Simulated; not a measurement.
**Collinear magnetic orders of Gd2O3**

Does Gd2O3 prefer parallel or opposed moments?

Method: PBEsol with U = 6 eV on Gd f; plane-wave spin-polarised DFT, collinear, default PAW files, self-consistent single point.

Report form: the programs' logs are mostly left out.

### Step 1. Starting point

It takes space group P-3m1 (No. 164, trigonal). The conventional cell has a = 3.729 Å, b = 3.729 Å, c = 5.894 Å, α = 90.00°, β = 90.00°, γ = 120.00°. Nearest to Gd lie 7 O at 2.24 to 2.60 Å. O has 6 Gd at 2.60 Å nearest. O has 4 Gd at 2.24 to 2.34 Å nearest. Farther neighbours and most contacts between anions are not listed.

### Step 2. Run 1 (ferro ++)

The first start has every moment pointing the same way.

The input, input.yaml:

```yaml
crystal:
  lattice:
    - [3.7285259174, 0.0, 0.0]
    - [-1.8642629587, 3.2289981632, 0.0]
    - [0.0, 0.0, 5.89412876]
  atoms:
    - { symbol: Gd, position: [0.66666667, 0.33333333, 0.75212325], spin: 7.0 }
    - { symbol: Gd, position: [0.33333333, 0.66666667, 0.24787675], spin: 7.0 }
    - { symbol: O, position: [0.0, 0.0, 0.0] }
    - { symbol: O, position: [0.66666667, 0.33333333, 0.35431087] }
    - { symbol: O, position: [0.33333333, 0.66666667, 0.64568913] }
magnetization:
  spin_polarized: true
kpoints:
  mp_grid: { grid: [10, 10, 6] }
hamiltonian:
  xc: pbesol
  hubbard:
    sites: [{ species: Gd, l: f, u_eff: 6.0 }]
    projectors: ortho-atomic
scf:
  occupations: { method: fermi_dirac, width: 0.05 }
  lower_state_search: "off"
checkpoint:
  write: ground.run
  compress: false
  write_wavefunctions: false
  write_every: 100000
```

Started as:

```
dft run input.yaml --threads 4 --pin off --max-ram 8192MiB --backend cpu --events-out ev --progress --plain --runs-dir out
```

It took 15 s on 4 threads of Arm Neoverse V1, shared host; peak memory 0.64 GiB.

Site moment by atom:

```csv
atom,site moment (μB)
Gd1,6.83
Gd2,6.83
O3,-0.03
O4,-0.04
O5,-0.04
```

The run ends ferromagnetic, with moments up to 6.83 μB.

### Step 3. Start 2: antiferro +−

Now an order with opposed moments, at the same cutoff and smearing.

Changes to input.yaml since step 2:

```diff
@@ -7,3 +7,3 @@
     - { symbol: Gd, position: [0.66666667, 0.33333333, 0.75212325], spin: 7.0 }
-    - { symbol: Gd, position: [0.33333333, 0.66666667, 0.24787675], spin: 7.0 }
+    - { symbol: Gd, position: [0.33333333, 0.66666667, 0.24787675], spin: -7.0 }
     - { symbol: O, position: [0.0, 0.0, 0.0] }
```

The job ended after 24 s (4 threads; peak memory 0.64 GiB).

Site moment by atom:

```csv
atom,site moment (μB)
Gd1,6.83
Gd2,-6.83
O3,0.00
O4,0.02
O5,-0.02
```

The run ends antiferromagnetic, with moments up to 6.83 μB, 0.606 meV an atom below the first run in free energy.

### Step 4. Order 3, typed as antiferro q=(0,1/2,0) +−+−

Wavevectors q are in fractions of the reciprocal vectors of the first cell as typed.

This order needs a doubled cell of 10 atoms.

input.yaml, the sections that differ from step 3:

```yaml
crystal:
  lattice:
    - [3.7285259174, 0.0, 0.0]
    - [-3.7285259174, 6.4579963264, 0.0]
    - [0.0, 0.0, 5.89412876]
  atoms:
    - { symbol: Gd, position: [0.66666667, 0.166666665, 0.75212325], spin: 7.0 }
    - { symbol: Gd, position: [0.66666667, 0.666666665, 0.75212325], spin: -7.0 }
    - { symbol: Gd, position: [0.33333333, 0.333333335, 0.24787675], spin: 7.0 }
    - { symbol: Gd, position: [0.33333333, 0.833333335, 0.24787675], spin: -7.0 }
    - { symbol: O, position: [0.0, 0.0, 0.0] }
    - { symbol: O, position: [0.0, 0.5, 0.0] }
    - { symbol: O, position: [0.66666667, 0.166666665, 0.35431087] }
    - { symbol: O, position: [0.66666667, 0.666666665, 0.35431087] }
    - { symbol: O, position: [0.33333333, 0.333333335, 0.64568913] }
    - { symbol: O, position: [0.33333333, 0.833333335, 0.64568913] }
kpoints:
  mp_grid: { grid: [10, 5, 6] }
# magnetization, hamiltonian, scf, checkpoint: as in step 3
```

Wall time 48 s (4 threads); peak memory 1.9 GiB; 3.1 min of CPU time.

Site moment by atom:

```csv
atom,site moment (μB)
Gd1,6.83
Gd2,-6.83
Gd3,6.83
Gd4,-6.83
O5,0.00
O6,0.00
O7,-0.02
O8,0.02
O9,-0.02
O10,0.02
```

The run ends antiferromagnetic, with moments up to 6.83 μB, 0.760 meV an atom below the first run in free energy.

### Step 5. Run 4 (antiferro q=(0,1/2,1/2) +−−+)

A self-consistent run from these starting moments shows which magnetic state they lead to.

The cell is doubled to 10 atoms to hold this order.

This run holds the same structure in another cell (c 5.894 → 6.974 Å, α 90.0 → 57.7°, β 90.0 → 105.5°).

input.yaml, the sections that differ from step 4:

```yaml
crystal:
  lattice:
    - [3.7285259174, 0.0, 0.0]
    - [-3.7285259174, 6.4579963264, 0.0]
    - [-1.8642629587, 3.2289981632, 5.89412876]
  atoms:
    - { symbol: Gd, position: [0.66666667, 0.79060504, 0.75212325], spin: 7.0 }
    - { symbol: Gd, position: [0.66666667, 0.29060504, 0.75212325], spin: -7.0 }
    - { symbol: Gd, position: [0.33333333, 0.20939496, 0.24787675], spin: -7.0 }
    - { symbol: Gd, position: [0.33333333, 0.70939496, 0.24787675], spin: 7.0 }
    - { symbol: O, position: [0.0, 0.0, 0.0] }
    - { symbol: O, position: [0.0, 0.5, 0.0] }
    - { symbol: O, position: [0.66666667, 0.98951123, 0.35431087] }
    - { symbol: O, position: [0.66666667, 0.48951123, 0.35431087] }
    - { symbol: O, position: [0.33333333, 0.01048877, 0.64568913] }
    - { symbol: O, position: [0.33333333, 0.51048877, 0.64568913] }
kpoints:
  mp_grid: { grid: [9, 9, 9] }
# magnetization, hamiltonian, scf, checkpoint: as in step 4
```

Elapsed: 1.7 min, on 4 threads; peak memory 3.4 GiB.

The run ends antiferromagnetic, with moments up to 6.83 μB, 0.888 meV an atom below the first run in free energy.

### Step 6. The states side by side

Lowest of the starts tried; no proof of the ground state. Ranking, by row:

```csv
typed order,final state,order kept,energy over the lowest (meV an atom),energy (meV a magnetic atom),largest moment (μB),net moment (μB a cell),atoms
"antiferro q=(0,1/2,1/2) +--+",antiferromagnetic,yes,0,0,6.831,0,10
"antiferro q=(0,1/2,0) +-+-",antiferromagnetic,yes,0.129,0.321,6.831,0,10
antiferro +-,antiferromagnetic,yes,0.282,0.705,6.83,0,5
ferro ++,ferromagnetic,yes,0.888,2.22,6.83,14,5
```

### Step 7. Results

```
lowest state found                : antiferromagnetic (typed antiferro q=(0,1/2,1/2) +−−+)
largest site moment in that state : 6.83 μB
net moment a cell in that state   : 0 μB
next state                        : antiferromagnetic, 0.321 meV a magnetic atom higher
```

What this shows: Of the runs that finished, the antiferromagnetic state from the start «antiferro q=(0,1/2,1/2) +−−+» lies lowest, with moments up to 6.83 μB, 0.32 meV a magnetic atom below the next, another antiferromagnetic state. The two lowest states lie so close that the mesh, the functional or spin–orbit coupling could swap them. The moments on Gd change by no more than 1 % between the orders, so they keep their size.

**Limits.** The k meshes of the cells are not all equivalent, which blurs small differences. Only 4 distinct collinear end states were compared; further patterns, canted and longer-period orders are not in the ranking. The cell is a computed entry of a database, at its computed volume; whether it is the phase that this substance takes at low temperature was not checked, so the results belong to this structure alone. The program's own search for lower states was off in the run that this rests on. The 4f shell is half filled, so it carries no orbital moment to first order.

[Logs and program files are shortened in this print: banners, set-up blocks, solver, clock and traceback lines can be left out without a mark of their own.]

[Logs are printed without paths, hosts, clocks, repeated set-up lines and the standing remarks that a program may print on its own settings, such as how far it seeks lower states.]

[Hosts, paths, dates, database ids (printed as entryN), source tags and the programs' standing remarks are cut or masked in the printed files.]

[Where a cell is said to come from a database of computed structures, the database is the Materials Project.]
